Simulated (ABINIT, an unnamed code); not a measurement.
BaS (Fm-3m), treated twice.

```
Ba S
1.0
     0.00000    3.19375    3.19375
     3.19375    0.00000    3.19375
     3.19375    3.19375    0.00000
Ba S
1 1
Direct
  0.00000 0.00000 0.00000
  0.50000 0.50000 0.50000
```

The cell and positions come from the Crystallography Open Database and are kept as given unless a step says otherwise. Spin-orbit coupling is left out unless a run names it.

The first (ABINIT, G0W0 on LDA, norm-conserving files, 4×4×4 mesh, 51 bands, screening to 114.3 eV, Godby-Needs plasmon pole) moved the gap on the mesh from 1.95 eV to 3.39 eV.

**Question.** What gap does the second give (ABINIT, G0W0 on LDA, norm-conserving files, 4×4×4 mesh, 113 bands, screening to 176.9 eV, Godby-Needs plasmon pole)?

3.54 eV, that is +0.14 eV from the first. More bands and a higher cutoff deepen the correlation part, unequally for the two edges.

In the G0W0 run levels were corrected at 2 k points alone, so a gap called «on the mesh» is the least over those, and an edge elsewhere would be missed.

The many-body steps are scalar-relativistic: spin-orbit coupling is not in them.

Measured cost of this study's runs, whether or not they are used above (ABINIT, LDA, BaS, 2 atoms, cutoff 21 Ha), all on 1 thread of Arm Neoverse V2, shared host:

| run | k-mesh | bands | screening cutoff | frequencies | wall time |
| --- | --- | --- | --- | --- | --- |
| SCF | 6×6×6 | – | – | – | 10 s |
| states at fixed density | 4×4×4 | 123 | – | – | 42 s |
| screening | 4×4×4 | 51 | 4.2 Ha | plasmon pole | 15 s |
| G0W0 self-energy | 4×4×4 | 51 | 4.2 Ha | plasmon pole | 8.3 s |
| screening | 4×4×4 | 113 | 6.5 Ha | plasmon pole | 63 s |
| G0W0 self-energy | 4×4×4 | 113 | 6.5 Ha | plasmon pole | 52 s |

Each time is that of one step. Some steps read the files of earlier runs, which need not all be listed here.

[Paths, hosts, dates, memory and timing lines, banners, echoed tables and standing remarks are left out of the program output.]

[Logs are printed without paths, hosts, clocks, repeated set-up lines and the standing remarks that a program may print on its own settings, such as how far it seeks lower states.]

[Runs of the session that timed out or met a known fault of the program may be left out.]

[Hosts, paths, dates, database ids (printed as entryN), source tags and the programs' standing remarks are cut or masked in the printed files.]

[G0W0 gaps are taken among the corrected bands and points alone; a level outside them can change the order at an edge.]

[Where the unnamed code stands beside ABINIT at settings called matched, ABINIT's density can come from a denser mesh and the files from another edition; pairs whose starting gaps differed by over 0.03 eV were left out, so agreement reads better than it is.]
